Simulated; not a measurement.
# LiGaSi2O6 (C2/c): the host for defect calculations

Aim: the runs on the perfect crystal LiGaSi2O6 (C2/c) that a defect calculation needs first.

Program: an electronic-structure code. Level of theory: plane-wave PAW DFT, PBEsol; relaxation of the host's cell and atoms; PAW set soft_1, in the first sound run; inputs show where later runs differ. Results are calculated unless marked as measured.

## Step 1: The structure

Symmetry: C2/c, No. 15, monoclinic system. Conventional cell: a = 9.601 Å, b = 8.839 Å, c = 5.103 Å, α = 90.00°, β = 110.70°, γ = 90.00°. Nearest to Li lie 6 O at 2.08 to 2.55 Å. Nearest to Ga lie 6 O at 2.08 Å. Nearest to Si lie 4 O at 1.56 Å. Nearest to O lie 1 Si at 1.56 Å and 2 Ga at 2.08 Å and 1 Li at 2.08 Å. Nearest to O lie 1 Si at 1.56 Å and 1 Ga at 2.08 Å and 1 Li at 2.08 Å. Nearest to O lie 2 Si at 1.56 Å and 1 Li at 2.55 Å. Farther neighbours and most contacts between anions are not listed.

## Step 2: Host cell relaxation

Cell and atoms are relaxed together, until forces and stress fall under their thresholds.

cell/input.yaml

```yaml
crystal:
  lattice:
    - [4.8005, -4.4195, 0.0]
    - [4.8005, 4.4195, 0.0]
    - [-1.8037821, 0.0, 4.7735709]
  atoms:
    - { symbol: Li, position: [0.75, 0.25, 0.75] }
    - { symbol: Li, position: [0.25, 0.75, 0.25] }
    - { symbol: Ga, position: [0.08333, 0.91667, 0.75] }
    - { symbol: Ga, position: [0.91667, 0.08333, 0.25] }
    - { symbol: Si, position: [0.22467, 0.39133, 0.7886] }
    - { symbol: Si, position: [0.60867, 0.77533, 0.7114] }
    - { symbol: Si, position: [0.77533, 0.60867, 0.2114] }
    - { symbol: Si, position: [0.39133, 0.22467, 0.2886] }
    - { symbol: O, position: [0.05067, 0.21733, 0.6726] }
    - { symbol: O, position: [0.78267, 0.94933, 0.8274] }
    - { symbol: O, position: [0.94933, 0.78267, 0.3274] }
    - { symbol: O, position: [0.21733, 0.05067, 0.1726] }
    - { symbol: O, position: [0.116, 0.616, 0.8274] }
    - { symbol: O, position: [0.384, 0.884, 0.6726] }
    - { symbol: O, position: [0.884, 0.384, 0.1726] }
    - { symbol: O, position: [0.616, 0.116, 0.3274] }
    - { symbol: O, position: [0.3659, 0.3661, 0.5771] }
    - { symbol: O, position: [0.6339, 0.6341, 0.9229] }
    - { symbol: O, position: [0.6341, 0.6339, 0.4229] }
    - { symbol: O, position: [0.3661, 0.3659, 0.0771] }
basis:
  ecutwfc: 420
  xc_grid: 2
hamiltonian:
  xc: pbesol
  pseudopotentials: { kind: paw, paw: { folder: soft_1 }, xc_functional: pbe }
kpoints:
  mp_grid: { grid: [5, 5, 6] }
scf:
  occupations: { method: fixed }
  max_iter: 100
relax:
  f_tol: 0.005
  max_steps: 60
  cell: {}
output:
  forces: true
  stress: true
checkpoint:
  write: "../cell.run"
  compress: false
  write_wavefunctions: false
  write_every: 100000
```

Started as:

```sh
$ dft run input.yaml --threads 4 --pin off --max-ram 7536MiB --backend cpu --events-out ev --progress --plain --runs-dir out
```

Numbers of over 12 decimals in the logs are rounded to 6 here.

Output:

```text
[... repeated set-up lines and file paths are left out, and long positions are rounded to six places ...]
Engine: dft, aarch64-unknown-linux-gnu
Pseudopotentials: kind: paw
Pseudopotential: Li, paw, valence charge 3, recommended cutoff 420 eV (normal), soft_1/Li.paw
Pseudopotential: Ga, paw, valence charge 13, recommended cutoff 420 eV (normal), soft_1/Ga.paw
Pseudopotential: Si, paw, valence charge 4, recommended cutoff 420 eV (normal), soft_1/Si.paw
Pseudopotential: O, paw, valence charge 6, recommended cutoff 420 eV (normal), soft_1/O.paw
Functional definition: PBEsol
  exchange = pbesol_x
  correlation = pbesol_c
Crystal: 20 atoms, lattice volume = 202.550 Å³
Basis set: ecut = 420 eV, 3935 PW (Γ), exchange–correlation on 90×90×72 points (8 copies of the dense FFT grid, shifted against one another)
Bands: 80, of which v1, the nominal top of the filled ones, is band 60 counted from 1 (59 counted from 0)
Symmetry: 4 space group operations
Space group: C2/c (ITA 15), of the structure as read, at distance tolerance 5.9e-5 Å
k-points: 48 of 150
Non-local potential: Li, projectors of the file, l = 0: 3, l = 1: 2, l = 2: 1
Non-local potential: Ga, projectors of the file, l = 0: 2, l = 1: 2, l = 2: 3, l = 3: 1
Non-local potential: Si, projectors of the file, l = 0: 2, l = 1: 2, l = 2: 1
Non-local potential: O, projectors of the file, l = 0: 2, l = 1: 2, l = 2: 1
PAW form: soft (Blöchl's): semilocal exchange-correlation on the pseudo side does not see the compensation charge
PAW frozen core: Ga, regenerated for the run's functional, and the local potential with it (the file was generated under x = pbe(κ = 0.804, μ = 0.219515), c = pbe(β = 0.066725))
PAW frozen core: Si, regenerated for the run's functional, and the local potential with it (the file was generated under x = pbe(κ = 0.804, μ = 0.219515), c = pbe(β = 0.066725))
PAW frozen core: O, regenerated for the run's functional, and the local potential with it (the file was generated under x = pbe(κ = 0.804, μ = 0.219515), c = pbe(β = 0.066725))
PAW one-centre angular grid: Li, 110 points (default); XC on 64 Gauss nodes
PAW one-centre angular grid: Ga, 590 points (default); XC on 64 Gauss nodes
PAW one-centre angular grid: Si, 110 points (default); XC on 64 Gauss nodes
PAW one-centre angular grid: O, 110 points (default); XC on 64 Gauss nodes
Initial density: superposition of atomic densities (chi_scale 0.1, normalization cell, long waves kept (reshape's long-wave potential 0.57 eV rms))
Initial wavefunctions: pseudopotential atomic-orbital guess
Functional: x = pbesol(κ = 0.804, μ = 0.123457), c = pbesol(β = 0.046)
SCF iter   1: F=—  HF=-17133.724226 eV  |F-HF|=—  |Δ(HF+E_count)|=         —  Δρ=1.29e-1  dr2=2.47e1  ethr=3.10e-3  ⟨swp⟩=4.9  Hψ=13414  notcnv=0  defer=864
preconditioner: auto → Resta (q_TF=auto, 2.500 Å⁻¹)  ε∞=3.2  [insulator: Δε(μ)=3.231 eV  Ē_g=18.906 eV  n_scr=50 (ndim 8)  ℏωp=28.1 eV  f_vac=0.000  ε∞_Penn≈3.2]
SCF iter   2: F=—  HF=-17126.648604 eV  |F-HF|=—  |Δ(HF+E_count)|=    7.08e0  Δρ=5.05e-2  dr2=3.44e0  ethr=3.10e-3  ⟨swp⟩=3.0  Hψ=7319  notcnv=0  defer=864
SCF iter   3: F=—  HF=-17125.548853 eV  |F-HF|=—  |Δ(HF+E_count)|=    1.10e0  Δρ=1.88e-2  dr2=6.57e-1  ethr=2.87e-3  ⟨swp⟩=3.0  Hψ=5421  notcnv=0  defer=480
automatic band count: iteration 3 solves 72 bands in place of 80: the levels show a gap, and the empty bands left out lie too high to hold charge; the band table lists the bands solved (type scf.n_extra_bands for more)
SCF iter   4: F=—  HF=-17125.397270 eV  |F-HF|=—  |Δ(HF+E_count)|=   1.52e-1  Δρ=5.15e-3  dr2=4.05e-2  ethr=5.47e-4  ⟨swp⟩=2.6  Hψ=6222  notcnv=0  defer=480
SCF iter   5: F=—  HF=-17125.408756 eV  |F-HF|=—  |Δ(HF+E_count)|=   1.15e-2  Δρ=3.19e-3  dr2=1.64e-2  ethr=3.38e-5  ⟨swp⟩=2.9  Hψ=6249  notcnv=0  defer=480
SCF iter   6: F=—  HF=-17125.408132 eV  |F-HF|=—  |Δ(HF+E_count)|=   6.24e-4  Δρ=4.18e-4  dr2=2.96e-4  ethr=1.37e-5  ⟨swp⟩=2.7  Hψ=5532  notcnv=0  defer=480
SCF iter   7: F=—  HF=-17125.408463 eV  |F-HF|=—  |Δ(HF+E_count)|=   3.31e-4  Δρ=2.63e-4  dr2=1.06e-4  ethr=2.47e-7  ⟨swp⟩=2.0  Hψ=5911  notcnv=0  defer=480
SCF iter   8: F=—  HF=-17125.408494 eV  |F-HF|=—  |Δ(HF+E_count)|=   3.06e-5  Δρ=1.60e-4  dr2=3.48e-5  ethr=8.84e-8  ⟨swp⟩=2.0  Hψ=5916  notcnv=0  defer=479
SCF iter   9: F=—  HF=-17125.408643 eV  |F-HF|=—  |Δ(HF+E_count)|=   1.49e-4  Δρ=4.13e-5  dr2=2.73e-6  ethr=2.90e-8  ⟨swp⟩=2.0  Hψ=4892  notcnv=0  defer=454
SCF iter  10: F=—  HF=-17125.408644 eV  |F-HF|=—  |Δ(HF+E_count)|=   9.42e-7  Δρ=1.26e-5  dr2=2.41e-7  ethr=2.28e-9  ⟨swp⟩=2.0  Hψ=5641  notcnv=0  defer=457
SCF iter  11: F=-17125.408644 eV  HF=-17125.408644 eV  |F-HF|=5.61e-9  |Δ(HF+E_count)|=   3.47e-8  Δρ=3.52e-6  dr2=2.50e-8  ethr=8.33e-11  ⟨swp⟩=4.9  Hψ=13191  notcnv=0
SCF 1 converged in 11 iterations: F = -17125.408644 eV  dr2 = 2.50e-8
  greatest PAW one-centre occupation: 1.000 electrons in one spin orbital (limit 2), on the Li atom at site 1 (counted from 0), in its partial waves of l = 0
relax step   1: F+E_penalty+E_count = -17125.40864378 eV  Δ(F+E_penalty+E_count) = +0.000e0 eV  max|allowed force component| = 5.184e0 eV/Å  Δτ_max = 0.0000 Å  P = +13.162 GPa  Ω = 202.550 Å³  (11 SCF iters, dr2 threshold 1.00e-7 eV, accepted)
[... the SCF cycles and remarks between the steps are left out from here to the last step ...]
relax step   2: F+E_penalty+E_count = -17127.96297551 eV  Δ(F+E_penalty+E_count) = -2.554e0 eV  max|allowed force component| = 1.966e0 eV/Å  Δτ_max = 0.1485 Å  P = +7.808 GPa  Ω = 200.578 Å³  energy of the carried Pulay correction = +5.733e-3 eV  (8 SCF iters, dr2 threshold 2.00e-6 eV, accepted)
relax step   3: F+E_penalty+E_count = -17128.76566233 eV  Δ(F+E_penalty+E_count) = -8.027e-1 eV  max|allowed force component| = 4.303e-1 eV/Å  Δτ_max = 0.1015 Å  P = +2.428 GPa  Ω = 201.492 Å³  energy of the carried Pulay correction = +3.071e-3 eV  (7 SCF iters, dr2 threshold 2.00e-6 eV, accepted)
relax step   4: F+E_penalty+E_count = -17128.80997126 eV  Δ(F+E_penalty+E_count) = -4.431e-2 eV  max|allowed force component| = 1.717e-1 eV/Å  Δτ_max = 0.0262 Å  P = -0.491 GPa  Ω = 205.167 Å³  energy of the carried Pulay correction = -7.521e-3 eV  (7 SCF iters, dr2 threshold 2.00e-6 eV, accepted)
relax step   5: F+E_penalty+E_count = -17128.81886366 eV  Δ(F+E_penalty+E_count) = -8.892e-3 eV  max|allowed force component| = 1.020e-1 eV/Å  Δτ_max = 0.0061 Å  P = -0.221 GPa  Ω = 204.703 Å³  energy of the carried Pulay correction = -6.196e-3 eV  (5 SCF iters, dr2 threshold 1.84e-6 eV, accepted)
[...]
relax step   8: F+E_penalty+E_count = -17128.82496558 eV  Δ(F+E_penalty+E_count) = -6.037e-5 eV  max|allowed force component| = 2.406e-2 eV/Å  Δτ_max = 0.0028 Å  P = -0.005 GPa  Ω = 204.266 Å³  energy of the carried Pulay correction = -4.943e-3 eV  (5 SCF iters, dr2 threshold 5.00e-8 eV, accepted)
relax step   9: F+E_penalty+E_count = -17128.82506008 eV  Δ(F+E_penalty+E_count) = -9.450e-5 eV  max|allowed force component| = 5.965e-3 eV/Å  Δτ_max = 0.0115 Å  P = -0.004 GPa  Ω = 204.326 Å³  energy of the carried Pulay correction = -5.115e-3 eV  (7 SCF iters, dr2 threshold 3.62e-8 eV, accepted)
relax step  10: F+E_penalty+E_count = -17128.82525645 eV  Δ(F+E_penalty+E_count) = -1.964e-4 eV  max|allowed force component| = 2.705e-3 eV/Å  Δτ_max = 0.0071 Å  P = +0.010 GPa  Ω = 204.281 Å³  energy of the carried Pulay correction = -4.985e-3 eV  (7 SCF iters, dr2 threshold 2.22e-9 eV, accepted)
relax step  11: F+E_penalty+E_count = -17128.83933860 eV  Δ(F+E_penalty+E_count) = -1.408e-2 eV  max|allowed force component| = 2.791e-3 eV/Å  Δτ_max = 0.0000 Å  P = +0.115 GPa  Ω = 204.281 Å³  stress off target by 3.76e-1 GPa  SCF on the basis re-selected at this cell (its energy is not comparable with the rows above)  (6 SCF iters)
relax step  12: F+E_penalty+E_count = -17128.83919297 eV  Δ(F+E_penalty+E_count) = +1.456e-4 eV  max|allowed force component| = 1.598e-2 eV/Å  Δτ_max = 0.0045 Å  P = -0.056 GPa  Ω = 204.454 Å³  energy of the carried Pulay correction = -4.699e-4 eV  (6 SCF iters, dr2 threshold 3.53e-7 eV, accepted)
relax step  13: F+E_penalty+E_count = -17128.83944417 eV  Δ(F+E_penalty+E_count) = -2.512e-4 eV  max|allowed force component| = 8.747e-3 eV/Å  Δτ_max = 0.0024 Å  P = -0.029 GPa  Ω = 204.408 Å³  energy of the carried Pulay correction = -3.439e-4 eV  (6 SCF iters, dr2 threshold 4.30e-8 eV, accepted)
relax step  14: F+E_penalty+E_count = -17128.83956428 eV  Δ(F+E_penalty+E_count) = -1.201e-4 eV  max|allowed force component| = 1.692e-3 eV/Å  Δτ_max = 0.0005 Å  P = +0.003 GPa  Ω = 204.372 Å³  energy of the carried Pulay correction = -2.410e-4 eV  (6 SCF iters, dr2 threshold 4.78e-9 eV, accepted)
iter 1 solved again at ethr=4.52e-7 eV; its pass at ethr=3.10e-3 eV (dr2=5.43e-4 eV) is discarded
SCF iter   1: F=—  HF=-17128.839827 eV  |F-HF|=—  |Δ(HF+E_count)|=         —  Δρ=5.24e-5  dr2=1.56e-7  ethr=4.52e-7  ⟨swp⟩=3.0  Hψ=22284  notcnv=0  defer=864
eigensolver tolerance schedule: the retry pair's looser diagonalisation over-reported the residual by 3486.98 of it (diagonalisation noise at 1.04 of the residual, at the tolerance the schedule requests for it); [...]
SCF iter   2: F=—  HF=-17128.839844 eV  |F-HF|=—  |Δ(HF+E_count)|=   1.70e-5  Δρ=2.66e-5  dr2=4.41e-8  ethr=1.30e-10  ⟨swp⟩=3.0  Hψ=7665  notcnv=0  defer=863
SCF iter   3: F=—  HF=-17128.839854 eV  |F-HF|=—  |Δ(HF+E_count)|=   9.72e-6  Δρ=4.49e-6  dr2=1.70e-8  ethr=3.68e-11  ⟨swp⟩=2.0  Hψ=5913  notcnv=0  defer=863
SCF iter   4: F=—  HF=-17128.839854 eV  |F-HF|=—  |Δ(HF+E_count)|=   1.03e-7  Δρ=8.58e-7  dr2=9.03e-10  ethr=1.41e-11  ⟨swp⟩=2.0  Hψ=5114  notcnv=0  defer=863
SCF iter   5: F=-17128.839854 eV  HF=-17128.839854 eV  |F-HF|=1.82e-11  |Δ(HF+E_count)|=  5.02e-10  Δρ=1.99e-7  dr2=5.06e-11  ethr=1.00e-12  ⟨swp⟩=5.0  Hψ=13568  notcnv=0
SCF 15 converged in 5 iterations: F = -17128.839854 eV  dr2 = 5.06e-11
relax step  15: F+E_penalty+E_count = -17128.83985375 eV  Δ(F+E_penalty+E_count) = -2.895e-4 eV  max|allowed force component| = 1.742e-3 eV/Å  Δτ_max = 0.0000 Å  P = +0.003 GPa  Ω = 204.372 Å³  stress off target by 1.10e-2 GPa  SCF on the basis re-selected at this cell (its energy is not comparable with the rows above)  (5 SCF iters)
basis re-selected at this cell: Δ(F+E_penalty+E_count) = -2.895e-4 eV, ΔP = +0.000 GPa vs the last step (what re-selecting the basis moved, of the pressure what is left beyond the Pulay correction that the steps carried, after the strain that the cell walked [...]
SCF converged after 5 iterations
Free energy (F): -17128.839854 eV
Harris-Foulkes:  -17128.839854 eV  (|F-HF|=1.82e-11)
Internal energy: -17128.839854 eV  (E = F + TS)
E sigma→0 (E₀):  -17128.839854 eV
Fermi energy:    5.249332 eV
--- Per-component energies (eV) ---
  E_band       = -417.181289
  E_kinetic    = 2484.986852
  E_local      = -8565.676459  (includes V_loc(G=0)·N_el)
  E_nonlocal   = 512.481329
  E_hartree    = 3998.945789
  E_xc         = -1220.520984
  E_vxc        = -1422.757450  (∫ρ·V_xc dr)
  E_paw        = -7855.738950  (= ΣΔE_a)
  E_vpaw       = -1424.117326  (= ΣTr[D̂ρ^β])
  E_aug_tail   = 0.009853  (compensation charges beyond the density's cutoff)
  E_ewald      = -6485.602939
  E_core_change = 2.275656  (= ΣΔE_core)
  E_smearing   = -0.000000  (= −TS)
  E_closure    = 0.000000  (closes the sum)
  Σ components = -17128.839854   (vs F -17128.839854, Δ=0.00e0)
--- Forces (eV/Å), atoms counted from 1 ---
  atom   1  Li    -0.00000000     0.00053246     0.00000000
  atom   2  Li     0.00000000    -0.00053246    -0.00000000
  atom   3  Ga    -0.00000000    -0.00010896     0.00000000
  atom   4  Ga     0.00000000     0.00010896    -0.00000000
  atom   5  Si    -0.00017475    -0.00095026     0.00089416
  atom   6  Si     0.00017475    -0.00095026    -0.00089416
  atom   7  Si     0.00017475     0.00095026    -0.00089416
  atom   8  Si    -0.00017475     0.00095026     0.00089416
  atom   9  O      0.00058949    -0.00004574    -0.00036887
  atom  10  O     -0.00058949    -0.00004574     0.00036887
  atom  11  O     -0.00058949     0.00004574     0.00036887
  atom  12  O      0.00058949     0.00004574    -0.00036887
  atom  13  O      0.00025822     0.00174179    -0.00040629
  atom  14  O     -0.00025822     0.00174179     0.00040629
  atom  15  O     -0.00025822    -0.00174179     0.00040629
  atom  16  O      0.00025822    -0.00174179    -0.00040629
  atom  17  O     -0.00032682     0.00039005    -0.00029302
  atom  18  O      0.00032682     0.00039005     0.00029302
  atom  19  O      0.00032682    -0.00039005     0.00029302
  atom  20  O     -0.00032682    -0.00039005    -0.00029302
  max |Σ_I F_I| component: 8.67e-19 eV/Å
--- Stress (GPa, compression-positive) ---
       -0.002205       0.000000      -0.002225
        0.000000       0.000381      -0.000000
       -0.002223      -0.000000       0.010622
  P = ⅓ Tr σ = 0.0029 GPa (0.029 kbar)
--- Relaxed structure (13 steps of the walk, 13 accepted, 2 SCFs on fresh bases) ---
  F+E_penalty+E_count = -17128.83985375 eV   max|allowed force component| = 1.742e-3 eV/Å   (the final SCF, on the basis selected at the relaxed cell)
  cell:  # Å, volume = 204.3720 Å³
    - [4.789595, -4.302518, -0.017363]
    - [4.789595, 4.302518, -0.017363]
    - [-1.816951, 0.0, 4.965310]
  atoms:
    - { symbol: Li, position: [0.742540, 0.257460, 0.750000] }
    - { symbol: Li, position: [0.257460, 0.742540, 0.250000] }
    - { symbol: Ga, position: [0.098873, 0.901127, 0.750000] }
    - { symbol: Ga, position: [0.901127, 0.098873, 0.250000] }
    - { symbol: Si, position: [0.205845, 0.388593, 0.760713] }
    - { symbol: Si, position: [0.611407, 0.794155, 0.739287] }
    - { symbol: Si, position: [0.794155, 0.611407, 0.239287] }
    - { symbol: Si, position: [0.388593, 0.205845, 0.260713] }
    - { symbol: O, position: [0.028866, 0.197666, 0.644266] }
    - { symbol: O, position: [0.802334, 0.971134, 0.855734] }
    - { symbol: O, position: [0.971134, 0.802334, 0.355734] }
    - { symbol: O, position: [0.197666, 0.028866, 0.144266] }
    - { symbol: O, position: [0.104158, 0.629122, 0.831333] }
    - { symbol: O, position: [0.370878, 0.895842, 0.668667] }
    - { symbol: O, position: [0.895842, 0.370878, 0.168667] }
    - { symbol: O, position: [0.629122, 0.104158, 0.331333] }
    - { symbol: O, position: [0.353320, 0.362435, 0.544951] }
    - { symbol: O, position: [0.637565, 0.646680, 0.955049] }
    - { symbol: O, position: [0.646680, 0.637565, 0.455049] }
    - { symbol: O, position: [0.362435, 0.353320, 0.044951] }
```

Wall time 2.6 min (4 threads of Arm Neoverse V1, shared host); peak memory 1 GiB; 10 min of CPU time.

Step by step:

| step | energy less that of the first step (eV) | largest force component (eV/Å) | pressure (GPa) | volume (Å³) |
| --- | --- | --- | --- | --- |
| 1 | 0.0000 | 5.1837 | 13.16 | 202.55 |
| 2 | -2.5543 | 1.9661 | 7.81 | 200.58 |
| 3 | -3.3570 | 0.4303 | 2.43 | 201.49 |
| 4 | -3.4013 | 0.1717 | -0.49 | 205.17 |
| 5 | -3.4102 | 0.1020 | -0.22 | 204.70 |
| 6 | -3.4148 | 0.0720 | -0.14 | 204.40 |
| 7 | -3.4163 | 0.0283 | -0.01 | 204.24 |
| 8 | -3.4163 | 0.0241 | 0.00 | 204.27 |
| 9 | -3.4164 | 0.0060 | 0.00 | 204.33 |
| 10 | -3.4166 | 0.0027 | 0.01 | 204.28 |
| 11 | -3.4307 | 0.0028 | 0.11 | 204.28 |
| 12 | -3.4305 | 0.0160 | -0.06 | 204.45 |
| 13 | -3.4308 | 0.0087 | -0.03 | 204.41 |
| 14 | -3.4309 | 0.0017 | 0.00 | 204.37 |
| 15* | -3.4312 | 0.0017 | 0.00 | 204.37 |

Relaxation steps marked * repeat the geometry before them on a plane-wave basis chosen anew for their cell, so energy and pressure can jump there. The log counts 2 steps on a newly chosen plane-wave basis, not all of them marked here; energy and pressure can jump at such steps.

The run keeps the 4 symmetry operations that it works with, so distortions that break them were not tested.

| cell as run | before | after | change |
| --- | --- | --- | --- |
| a (Å) | 6.525 | 6.438 | -1.3 % |
| b (Å) | 6.525 | 6.438 | -1.3 % |
| c (Å) | 5.103 | 5.287 | +3.6 % |
| α (°) | 105.07 | 104.96 | -0.1 % |
| β (°) | 105.07 | 104.96 | -0.1 % |
| γ (°) | 85.27 | 83.87 | -1.6 % |
| volume (Å³/atom) | 10.13 | 10.22 | +0.9 % |

The atoms that moved most (Å, as changes of fractional coordinates times the final cell):

| atom | dx | dy | dz | length |
| --- | --- | --- | --- | --- |
| O11 | 0.147 | -0.009 | 0.140 | 0.203 |
| O9 | -0.147 | 0.009 | -0.140 | 0.203 |
| O10 | 0.147 | 0.009 | 0.140 | 0.203 |
| O12 | -0.147 | -0.009 | -0.140 | 0.203 |
| O18 | 0.019 | 0.038 | 0.159 | 0.165 |
| O20 | -0.019 | -0.038 | -0.159 | 0.165 |
| O19 | 0.019 | -0.038 | 0.159 | 0.165 |
| O17 | -0.019 | 0.038 | -0.159 | 0.165 |

Numbers from this step:

| Quantity | Value |
| --- | --- |
| pressure | 0.002933 GPa |

The relaxation ends with a largest force component of 0.0017 eV/Å and a pressure of 0.00 GPa.

(Continued in part 2 of 4.)

[Logs are printed without paths, hosts, clocks, repeated set-up lines and the standing remarks that a program may print on its own settings, such as how far it seeks lower states.]

[Hosts, paths, dates, database ids (printed as entryN), source tags and the programs' standing remarks are cut or masked in the printed files.]

[Runs of the host that timed out are not shown.]

[For some hosts the program warned that the k-mesh of the response run may be too coarse for force constants and the static dielectric constant; such warnings are not always shown.]
